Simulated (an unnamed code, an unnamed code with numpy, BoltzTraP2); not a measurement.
## SrO: hole mobility, acoustic against temperature, fitted and tested on a withheld row

System: SrO, 2 Sr and 2 O in the cell, space group P6_3/mmc. Cell as run: a = 3.478, b = 3.478, c = 6.086 Å, angles 90.0, 90.0, 120.0°, 4 atoms. From the study “SrO: polar coupling, polarons and model mobilities”.

Method: DFT LDA, scalar-relativistic, plane waves, PAW (unnamed code). Settings shared by all rows: cutoff 420 eV. The relaxation-time mobilities include in-scattering, computed again from the inputs after a first pass without it. The continuum model cannot tell whether a carrier traps itself on a few atoms, as holes do in many halides and oxides. Two models stand side by side: the polaron model dresses the carrier and counts polar modes alone, while the relaxation-time model keeps the bare mass and adds acoustic and impurity scattering, so their mobilities need not agree. Hellwarth's formula also reads low where kT is well under the phonon energy, by about 3kT/2ħω. These are closed-form models on parabolic, isotropic bands, good for trends.

Models at n = N_ionised = 1e16 cm^-3; no intervalley or optical deformation scattering.

Results; the value marked ? is withheld:

```tsv
temperature (K)	hole mobility, acoustic (cm²/Vs)
100	9230
150	5020
200	3260
300	1780
400	?
500	826
700	498
```

Q: Choose a law, fit it, and give the withheld hole mobility, acoustic (temperature = 400 K).

**Law.** Phonon-limited mobilities often follow a power of the temperature over a limited range, a straight line of ln μ against ln T. Only rows from 200 K up are used. In symbols, ln μ = c0 + c1 ln T, with hole mobility, acoustic in cm²/Vs.

**Fit.** Least squares on 4 rows: the means are 5.94195 for ln T and 7.12527 for ln μ; the sums about the means are Sxx = 0.916402 and Sxy = -1.37475. So c1 = Sxy/Sxx = -1.5002 and c0 = 7.12527 − c1 × 5.94195 = 16.039.

```tsv
temperature (K)	ln T	ln μ	computed	fit	computed − fit
200	5.2983	8.0895	3260	3263.3	-3.3
300	5.7038	7.4844	1780	1776.1	3.9
500	6.2146	6.7166	826	825.4	0.6
700	6.5511	6.2106	498	498.2	-0.2
```

The exponent is c1 = -1.5, so μ goes as T^-1.5 over this range. This recovers the T^(−3/2) law that the deformation-potential formula has built in.

**Prediction.** At temperature = 400 K, ln T = 5.9915, the fit gives ln μ = 7.0506, so the law predicts 1153.5 cm²/Vs. The computed value is 1150 cm²/Vs, 3.5 below the prediction (0.3 % of it). The row lies between fitted rows, so this is an interpolation.

Wall times in the study that this comes from, which may hold more runs than are used here (LDA, SrO, 4 atoms), all on 2 threads of Arm Neoverse V2, shared host:

| program | run | k-mesh | cutoff | dense mesh | runs | wall time |
| --- | --- | --- | --- | --- | --- | --- |
| unnamed code | SCF | 6×6×4 | 420 eV | – | 2 | 0.88 to 0.95 s each |
| unnamed code | cell relaxation | 9×9×4 | 420 eV | – | 2 | 5.1 to 14 s each |
| unnamed code | SCF, dense-mesh levels and bands, from a saved state | 9×9×4 | 420 eV | 24×24×10 | 1 | 13 s |
| unnamed code | SCF and states at listed k-points, from a saved state | 9×9×4 | 420 eV | – | 1 | 8.3 s |
| BoltzTraP2 | BoltzTraP2 interpolation and integration | – | – | 24×24×10 | 1 | 4.9 s |
| unnamed code | SCF and states at listed k-points | 6×6×4 | 420 eV | – | 4 | 1.3 to 1.4 s each |
| unnamed code | relaxation of atoms and states at listed k-points | 6×6×4 | 420 eV | – | 2 | 3.7 s each |
| unnamed code | DFPT phonons | 9×9×4 | 420 eV | – | 1 | 67 s |

[Launcher and loader lines and one remark on files are left out of these logs.]

[Logs are printed without paths, hosts, clocks, repeated set-up lines and the standing remarks that a program may print on its own settings, such as how far it seeks lower states.]

[Hosts, paths, dates, database ids (printed as entryN), source tags and the programs' standing remarks are cut or masked in the printed files.]
